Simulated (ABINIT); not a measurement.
**Te2W (P6_3/mmc): G0W0 in ABINIT against the plane-wave cutoff**

Aim: move the plane-wave cutoff of a G0W0 run on Te2W (P6_3/mmc) over a wide range.

Main program and level: ABINIT 10.8.3; PBEsol and many-body steps on it, plane waves.

## Step 1: The structure

It takes space group P6_3/mmc (No. 194, hexagonal). Conventional cell: a = 3.562 Å, b = 3.562 Å, c = 14.847 Å, α = 90.00°, β = 90.00°, γ = 120.00°. Nearest to Te lie 3 W at 2.73 Å. Nearest to W lie 6 Te at 2.73 Å. Farther neighbours and most contacts between anions are not listed.

Coordinates:

```cif
data_structure
_symmetry_space_group_name_H-M 'P 1'
_symmetry_Int_Tables_number 1
_cell_length_a 3.5615
_cell_length_b 3.5615
_cell_length_c 14.8472
_cell_angle_alpha 90.000
_cell_angle_beta 90.000
_cell_angle_gamma 120.000
_cell_volume 163.10
loop_
_atom_site_label
_atom_site_type_symbol
_atom_site_fract_x
_atom_site_fract_y
_atom_site_fract_z
_atom_site_occupancy
Te1 Te 0.33333 0.66667 0.87082 1
Te2 Te 0.66667 0.33333 0.12918 1
Te3 Te 0.66667 0.33333 0.37082 1
Te4 Te 0.33333 0.66667 0.62918 1
W5 W 0.33333 0.66667 0.25000 1
W6 W 0.66667 0.33333 0.75000 1
```

The cell and positions are those that the Materials Project relaxed with its own functionals (PBE, PBE+U or r2SCAN), kept fixed. Spin-orbit coupling is left out unless a step names it.

## Step 2: Empty states on the mesh, 3×3×1 mesh, 456 bands

This step: ABINIT 10.8.3; DFT, PBEsol, plane waves, norm-conserving pseudopotentials.

The sums over transitions need many empty states on a uniform mesh; this step solves for them.

Input file run.abi:

```
acell 3*1.0 Angstrom
rprim 
  3.561546647824 -0.000000000006 0.000000000000
  -1.780773323907 3.084389873782 0.000000000000
  0.000000000000 0.000000000000 14.847225700000
ntypat 2
znucl 52 74
natom 6
typat 1 1 1 1 2 2
xred 
  0.333333333333 0.666666666667 0.870815100000
  0.666666666667 0.333333333333 0.129184900000
  0.666666666667 0.333333333333 0.370815100000
  0.333333333333 0.666666666667 0.629184900000
  0.333333333333 0.666666666667 0.250000000000
  0.666666666667 0.333333333333 0.750000000000
pp_dirpath "pseudos"
pseudos "Te.upf, W.upf"
ecut 34
ngkpt 3 3 1
nshiftk 1
shiftk 0 0 0
kptopt 1
chksymbreak 0
iscf -2
irdden 1
istwfk *1
nband 456
nbdbuf 40
tolwfr 1e-09
nstep 60
prtvol 0
indata_prefix "in"
outdata_prefix "out"
tmpdata_prefix "tmp"
```

Started as:

```console
$ OMP_NUM_THREADS=1 mpirun -n 4 abinit run.abi > log
```

Numbers of over 12 decimals in the logs are rounded to 6 here.

The log of the run:

```text
.Version 10.8.3 of ABINIT. v10.8.2 released Aug 2026.

 Symmetries : space group P6_3/m m c (#194); Bravais hP (primitive hexag.)
[... echo of the input left out ...]
== DATASET  1 ==================================================================
-   mpi_nproc: 4, omp_nthreads: 1 (-1 if OMP is not activated)
-    --> not optimal distribution: autoparal keyword recommended in input file <--

--- !DatasetInfo
iteration_state: {dtset: 1, }
dimensions: {natom: 6, nkpt: 3, mband: 456, nsppol: 1, nspinor: 1, nspden: 1, mpw: 10443, }
cutoff_energies: {ecut:  34.0, pawecutdg:  -1.0, }
[...]
3.82071    3.84000    3.85467    3.85472    3.85608    3.87141    3.87460    3.88078
   3.88151    3.88285    3.88577    3.88853    3.90578    3.90746    3.91176    3.92255
 prteigrs : prtvol=0 or 1, do not print more k-points.

== END DATASET(S) ==============================================================
================================================================================

 -outvars: echo values of variables after computation  --------
            nband         456
             nkpt           3
          spgroup         194
 [... the other variables as echoed above ...]

 Calculation completed.
```

Wall time 8 min (4 MPI ranks of Arm Neoverse V1, shared host); peak memory 0.61 GiB.

This step gave:

* gap: 0.9396 eV
* k of the valence top: 0.3333, 0.3333, 0
* k of the conduction bottom: 0.3333, 0.3333, 0
* least direct gap: 0.9396 eV
* k points computed: 3
* lowest point of the top converged band, above the valence top: 89.1176 eV

On this mesh the gap is 0.940 eV.

The density comes from a self-consistent run that is not shown.

## Step 3: Empty states on the mesh, 3×3×1 mesh, 147 bands

run.abi: that of step 2 with these lines changed.

```diff
@@ -18,3 +18,3 @@
 pseudos "Te.upf, W.upf"
-ecut 34
+ecut 20
 ngkpt 3 3 1
@@ -24,10 +24,10 @@
 chksymbreak 0
-iscf -2
 irdden 1
 istwfk *1
-nband 456
-nbdbuf 40
-tolwfr 1e-09
-nstep 60
+nband 147
 prtvol 0
+optdriver 6
+gwr_task "HDIAGO"
+paral_kgb 0
+occopt 1
 indata_prefix "in"
```

The log of the run:

```text
[banner, memory and clock lines left out]
.Version 10.8.3 of ABINIT. v10.8.2 released Aug 2026.

 Symmetries : space group P6_3/m m c (#194); Bravais hP (primitive hexag.)
[... echo of the input left out ...]
== DATASET  1 ==================================================================
-   mpi_nproc: 4, omp_nthreads: 1 (-1 if OMP is not activated)

--- !DatasetInfo
iteration_state: {dtset: 1, }
dimensions: {natom: 6, nkpt: 3, mband: 147, nsppol: 1, nspinor: 1, nspden: 1, mpw: 4701, }
cutoff_energies: {ecut:  20.0, pawecutdg:  -1.0, }
[...]
Integrated=    9.2000E+01

 === KS gaps after direct diagonalization ===
 Direct band gap semiconductor
 Fundamental gap:     0.953 (eV)
   VBM:     7.350 (eV) at k: [ 3.3333E-01,  3.3333E-01,  0.0000E+00]
   CBM:     8.304 (eV) at k: [ 3.3333E-01,  3.3333E-01,  0.0000E+00]
 Direct gap:         0.953 (eV) at k: [ 3.3333E-01,  3.3333E-01,  0.0000E+00]

== END DATASET(S) ==============================================================

 -outvars: echo values of variables after computation  --------
           etotal      0.0000000000E+00
            nband         147
             nkpt           3
          spgroup         194
 [... the other variables as echoed above ...]

 Calculation completed.
```

It took 79 s on 4 MPI ranks; peak memory 4.5 GiB; 5.3 min of CPU time.

Numbers from this step:

| Property | Result |
| --- | --- |
| gap | 0.9532 eV |
| k of the valence top | 0.3333, 0.3333, 0 |
| k of the conduction bottom | 0.3333, 0.3333, 0 |
| least direct gap | 0.9532 eV |
| k points computed | 3 |
| lowest point of the top converged band, above the valence top | 32.61 eV |

On this mesh the gap is 0.953 eV.

## Step 4: Empty states on the mesh, 3×3×1 mesh, 151 bands

run.abi: that of step 3 with these lines changed.

```diff
@@ -18,3 +18,3 @@
 pseudos "Te.upf, W.upf"
-ecut 20
+ecut 27
 ngkpt 3 3 1
@@ -24,10 +24,10 @@
 chksymbreak 0
+iscf -2
 irdden 1
 istwfk *1
-nband 147
+nband 151
+nbdbuf 12
+tolwfr 1e-09
+nstep 60
 prtvol 0
-optdriver 6
-gwr_task "HDIAGO"
-paral_kgb 0
-occopt 1
 indata_prefix "in"
```

The log of the run:

```text
.Version 10.8.3 of ABINIT. v10.8.2 released Aug 2026.

 Symmetries : space group P6_3/m m c (#194); Bravais hP (primitive hexag.)
[... echo of the input left out ...]
== DATASET  1 ==================================================================
-   mpi_nproc: 4, omp_nthreads: 1 (-1 if OMP is not activated)
-    --> not optimal distribution: autoparal keyword recommended in input file <--

--- !DatasetInfo
iteration_state: {dtset: 1, }
dimensions: {natom: 6, nkpt: 3, mband: 151, nsppol: 1, nspinor: 1, nspden: 1, mpw: 7404, }
cutoff_energies: {ecut:  27.0, pawecutdg:  -1.0, }
[...]
1.43602    1.43602    1.43954    1.44222    1.52343    1.54597    1.54716    1.54716
   1.55233    1.57446    1.57983    1.58309    1.59157    1.59157    1.59686    1.59686
   1.59875    1.59875    1.63266    1.63267    1.64624    1.64624    1.66028
 prteigrs : prtvol=0 or 1, do not print more k-points.

== END DATASET(S) ==============================================================
================================================================================

 -outvars: echo values of variables after computation  --------
            nband         151
             nkpt           3
          spgroup         194
 [... the other variables as echoed above ...]

 Calculation completed.
```

The job ended after 53 s (4 MPI ranks; peak memory 0.38 GiB; 3.5 min of CPU time).

Numbers from this step:

```
gap                                                           : 0.9404 eV
k of the valence top                                          : 0.3333, 0.3333, 0
k of the conduction bottom                                    : 0.3333, 0.3333, 0
least direct gap                                              : 0.9404 eV
k points computed                                             : 3
lowest point of the top converged band, above the valence top : 32.50 eV
```

On this mesh the gap is 0.940 eV.

## Step 5: Empty states on the mesh, 3×3×1 mesh, 151 bands

run.abi: that of step 4 with these lines changed.

```diff
@@ -18,3 +18,3 @@
 pseudos "Te.upf, W.upf"
-ecut 27
+ecut 42
 ngkpt 3 3 1
```

The log of the run:

```text
.Version 10.8.3 of ABINIT. v10.8.2 released Aug 2026.

 Symmetries : space group P6_3/m m c (#194); Bravais hP (primitive hexag.)
[... echo of the input left out ...]
== DATASET  1 ==================================================================
-   mpi_nproc: 4, omp_nthreads: 1 (-1 if OMP is not activated)
-    --> not optimal distribution: autoparal keyword recommended in input file <--

--- !DatasetInfo
iteration_state: {dtset: 1, }
dimensions: {natom: 6, nkpt: 3, mband: 151, nsppol: 1, nspinor: 1, nspden: 1, mpw: 14309, }
cutoff_energies: {ecut:  42.0, pawecutdg:  -1.0, }
[...]
1.43501    1.43501    1.43946    1.44214    1.52311    1.54485    1.54592    1.54592
   1.55100    1.57259    1.57793    1.58081    1.59057    1.59057    1.59582    1.59582
   1.59619    1.59619    1.63137    1.63139    1.64534    1.64549    1.66200
 prteigrs : prtvol=0 or 1, do not print more k-points.

== END DATASET(S) ==============================================================
================================================================================

 -outvars: echo values of variables after computation  --------
            nband         151
             nkpt           3
          spgroup         194
 [... the other variables as echoed above ...]

 Calculation completed.
```

The job ended after 2 min (4 MPI ranks; peak memory 0.45 GiB; 7.9 min of CPU time).

This step gave:

```yaml
gap: 0.9396 eV
k_of_the_valence_top: 0.3333, 0.3333, 0
k_of_the_conduction_bottom: 0.3333, 0.3333, 0
least_direct_gap: 0.9396 eV
k_points_computed: 3
lowest_point_of_the_top_converged_band_above_the_valence_top: 32.49 eV
```

On this mesh the gap is 0.940 eV.

## Step 6: Screening, 3×3×1 mesh, 139 bands, screening to 106.1 eV

The RPA dielectric matrix is built and inverted for each q.

This step: RPA screening on PBEsol, plane waves, norm-conserving pseudopotentials.

run.abi: that of step 5 with these lines changed.

```diff
@@ -18,3 +18,3 @@
 pseudos "Te.upf, W.upf"
-ecut 42
+ecut 20
 ngkpt 3 3 1
@@ -24,10 +24,11 @@
 chksymbreak 0
-iscf -2
-irdden 1
 istwfk *1
-nband 151
-nbdbuf 12
-tolwfr 1e-09
-nstep 60
-prtvol 0
+occopt 1
+irdwfk 1
+optdriver 3
+nband 139
+ecuteps 3.9
+inclvkb 2
+awtr 1
+symchi 1
 indata_prefix "in"
```

The log of the run:

```text
.Version 10.8.3 of ABINIT. v10.8.2 released Aug 2026.

 Symmetries : space group P6_3/m m c (#194); Bravais hP (primitive hexag.)
[... echo of the input left out ...]
== DATASET  1 ==================================================================
-   mpi_nproc: 4, omp_nthreads: 1 (-1 if OMP is not activated)

--- !DatasetInfo
iteration_state: {dtset: 1, }
dimensions: {natom: 6, nkpt: 3, mband: 139, nsppol: 1, nspinor: 1, nspden: 1, mpw: 4701, }
cutoff_energies: {ecut:  20.0, pawecutdg:  -1.0, }
electrons: {nelect:   9.20000000E+01, charge:   0.00000000E+00, occopt:   1.00000000E+00, tsmear:   1.00000000E-02, }

 SCREENING: Calculation of the susceptibility and dielectric matrices

 Based on a program developped by R.W. Godby, V. Olevano, G. Onida, and L. Reining.
 Incorporated in ABINIT by V. Olevano, G.-M. Rignanese, and M. Torrent.
.Using double precision arithmetic ; gwpc =  8

[... cell and pseudopotentials left out ...]
--------------------------------------------------------------------------------

 ==== K-mesh for the wavefunctions ====
 Number of points in the irreducible wedge :     3
[... list of points left out ...]
 Together with 24 symmetry operations and time-reversal symmetry
 yields     9 points in the full Brillouin Zone.

 ==== Q-mesh for the screening function ====
 Number of points in the irreducible wedge :     3
[... list of points left out ...]
 Together with 24 symmetry operations and time-reversal symmetry
 yields     9 points in the full Brillouin Zone.

 setmesh: FFT mesh size selected  =    20x   20x   90
          total number of points  =        36000

 vcoul_init : cutoff-mode = AUXILIARY_FUNCTION
 q-points for optical limit:   1
     1)      0.000010    0.000020    0.000030

- screening: taking advantage of time-reversal symmetry
- Maximum band index for partially occupied states nbvw = 46
- Remaining bands to be divided among processors   nbcw = 93
- Number of bands treated by each node ~23

 Number of electrons calculated from density =   92.0000; Expected =   92.0000
 average of density, n =  0.083587
 r_s =    1.4188
 omega_plasma =   27.8885 [eV]

 calculating chi0 at frequencies [eV] :
  1    0.000000E+00    0.000000E+00
  2    0.000000E+00    2.788846E+01

--------------------------------------------------------------------------------
  q-point number  1        q = ( 0.000000, 0.000000, 0.000000) [r.l.u.]
--------------------------------------------------------------------------------
[... chi0 elements left out ...]
 For q-point:  0.000010 0.000020 0.000030
  dielectric constant =  26.6754
  dielectric constant without local fields =  30.8875

  Average fulfillment of the sum rule on Im[epsilon] for q-point    1 :     60.67  [%]
[... wings left out ...]
  q-point number  2        q = ( 0.333333, 0.000000, 0.000000) [r.l.u.]
--------------------------------------------------------------------------------
[... chi0 elements left out ...]
  Average fulfillment of the sum rule on Im[epsilon] for q-point    2 :     55.33  [%]

 [... 1 further q-points ...]
```

Wall time 37 s (4 MPI ranks); peak memory 1 GiB; 2.4 min of CPU time.

Numbers from this step:

| Property | Result |
| --- | --- |
| ε∞ with local fields, on this mesh, along the program's q direction | 26.68 |
| the same without local fields | 30.89 |
| plasma frequency | 27.89 eV |
| plane waves in the screening matrix | 367 |

Local fields lower ε∞ by 14 %. On a Γ-centred mesh this coarse the value itself is usually too large, while a short band sum pulls it down.

## Step 7: 20 Ha

This step: G0W0 on PBEsol, plane waves, norm-conserving pseudopotentials.

run.abi: that of step 6 with these lines changed.

```diff
@@ -27,8 +27,17 @@
 irdwfk 1
-optdriver 3
+optdriver 4
 nband 139
+gwcalctyp 0
+ecutsigx 20
+symsigma 1
+nkptgw 2
+kptgw 
+  0.3333333333 0.3333333333 0.0000000000
+  0.0000000000 0.0000000000 0.0000000000
+bdgw 
+  45 48
+  45 48
 ecuteps 3.9
-inclvkb 2
-awtr 1
-symchi 1
+irdscr 1
+ppmodel 1
 indata_prefix "in"
```

The log of the run:

```text
.Version 10.8.3 of ABINIT. v10.8.2 released Aug 2026.

 Symmetries : space group P6_3/m m c (#194); Bravais hP (primitive hexag.)
[... echo of the input left out ...]
== DATASET  1 ==================================================================
-   mpi_nproc: 4, omp_nthreads: 1 (-1 if OMP is not activated)

--- !DatasetInfo
iteration_state: {dtset: 1, }
dimensions: {natom: 6, nkpt: 3, mband: 139, nsppol: 1, nspinor: 1, nspden: 1, mpw: 4701, }
cutoff_energies: {ecut:  20.0, pawecutdg:  -1.0, }
electrons: {nelect:   9.20000000E+01, charge:   0.00000000E+00, occopt:   1.00000000E+00, tsmear:   1.00000000E-02, }

 SIGMA: Calculation of the GW corrections

 Based on a program developped by R.W. Godby, V. Olevano, G. Onida, and L. Reining.
 Incorporated in ABINIT by V. Olevano, G.-M. Rignanese, and M. Torrent.
.Using double precision arithmetic ; gwpc =  8

[... cell and pseudopotentials left out ...]
--------------------------------------------------------------------------------

 ==== K-mesh for the wavefunctions ====
 Number of points in the irreducible wedge :     3
[... list of points left out ...]
 Together with 24 symmetry operations and time-reversal symmetry
 yields     9 points in the full Brillouin Zone.

 ==== Q-mesh for screening function ====
 Number of points in the irreducible wedge :     3
[... list of points left out ...]
 Together with 24 symmetry operations and time-reversal symmetry
 yields     9 points in the full Brillouin Zone.

 vcoul_init : cutoff-mode = AUXILIARY_FUNCTION
 q-points for optical limit:   1
     1)      0.000010    0.000020    0.000030
 setmesh: FFT mesh size selected  =    24x   24x  120
          total number of points  =        69120

 Number of electrons calculated from density =   92.0000; Expected =   92.0000
 average of density, n =  0.083587
 r_s =    1.4188
 omega_plasma =   27.8885 [eV]

 === KS Band Gaps ===
  >>>> For spin  1
   Minimum direct gap =   0.9532 [eV], located at k-point      :   0.3333  0.3333  0.0000
   Fundamental gap    =   0.9532 [eV], Top of valence bands at :   0.3333  0.3333  0.0000
                                       Bottom of conduction at :   0.3333  0.3333  0.0000
 SIGMA fundamental parameters:
 PLASMON POLE MODEL  1
 number of plane-waves for SigmaX                 4689
 number of plane-waves for SigmaC and W            367
 number of plane-waves for wavefunctions          4689
 number of bands                                   139
 number of independent spin polarizations            1
 number of spinorial components                      1
 number of k-points in IBZ                           3
 number of q-points in IBZ                           3
 number of symmetry operations                      24
 number of k-points in BZ                            9
 number of q-points in BZ                            9
 number of frequencies for dSigma/dE                 9
 frequency step for dSigma/dE [eV]                0.25
 number of omega for Sigma on real axis              0
 max omega for Sigma on real axis  [eV]           0.00
 zcut for avoiding poles [eV]                     0.10

 EPSILON^-1 parameters (SCR file):
 dimension of the eps^-1 matrix on file            367
 dimension of the eps^-1 matrix used               367
 number of plane-waves for wavefunctions          4689
 number of bands                                   139
 number of q-points in IBZ                           3
 number of frequencies                               2
 number of real frequencies                          1
 number of imag frequencies                          1

 matrix elements of self-energy operator (all in [eV])

 Perturbative Calculation

--- !SelfEnergy_ee
iteration_state: {dtset: 1, }
kpoint     : [   0.333,    0.333,    0.000, ]
spin       : 1
KS_gap     :    0.953
QP_gap     :    1.593
Delta_QP_KS:    0.640
data: !SigmaeeData |
     Band     E0 <VxcDFT>   SigX SigC(E0)      Z dSigC/dE  Sig(E)    E-E0       E
       45   7.201 -14.426 -15.448   1.502   0.777  -0.287 -14.053   0.373   7.574
       46   7.350 -14.909 -15.896   1.511   0.776  -0.288 -14.502   0.407   7.757
       47   8.304 -15.594 -10.660  -3.578   0.772  -0.295 -14.547   1.047   9.350
       48   8.304 -15.594 -10.660  -3.578   0.772  -0.295 -14.547   1.047   9.350

--- !SelfEnergy_ee
iteration_state: {dtset: 1, }
kpoint     : [   0.000,    0.000,    0.000, ]
spin       : 1
KS_gap     :    3.006
QP_gap     :    2.918
Delta_QP_KS:   -0.088
data: !SigmaeeData |
     Band     E0 <VxcDFT>   SigX SigC(E0)      Z dSigC/dE  Sig(E)    E-E0       E
       45   6.532 -13.840 -14.675   1.319   0.780  -0.283 -13.463   0.378   6.910
       46   7.291 -15.050 -15.612   1.147   0.779  -0.284 -14.595   0.455   7.746
       47  10.297 -14.061 -10.518  -3.080   0.794  -0.260 -13.694   0.367  10.664
       48  10.297 -14.061 -10.518  -3.080   0.794  -0.260 -13.694   0.367  10.664

== END DATASET(S) ==============================================================
================================================================================

 -outvars: echo values of variables after computation  --------
           etotal      0.0000000000E+00
            nband         139
             nkpt           3
          spgroup         194
 [... the other variables as echoed above ...]

 Calculation completed.
```

Run time: 11 s. Hardware: 4 MPI ranks; peak memory 0.71 GiB; 46 s of CPU time.

Numbers from this step:

```
G0W0 gap on the points computed              : 1.593 eV
starting gap on the mesh                     : 0.9532 eV
k of the valence top                         : 0.3333, 0.3333, 0
k of the conduction bottom                   : 0.3333, 0.3333, 0
Z at the valence top                         : 0.776
Z at the conduction bottom                   : 0.772
least direct G0W0 gap on the computed points : 1.593 eV
```

(Continued in part 2 of 2.)

[Paths, hosts, dates, memory and timing lines, banners, echoed tables and standing remarks are left out of the program output.]

[Logs are printed without paths, hosts, clocks, repeated set-up lines and the standing remarks that a program may print on its own settings, such as how far it seeks lower states.]

[Runs of the session that timed out or met a known fault of the program may be left out.]

[Hosts, paths, dates, database ids (printed as entryN), source tags and the programs' standing remarks are cut or masked in the printed files.]

[G0W0 gaps are taken among the corrected bands and points alone; a level outside them can change the order at an edge.]

[Where the unnamed code stands beside ABINIT at settings called matched, ABINIT's density can come from a denser mesh and the files from another edition; pairs whose starting gaps differed by over 0.03 eV were left out, so agreement reads better than it is.]
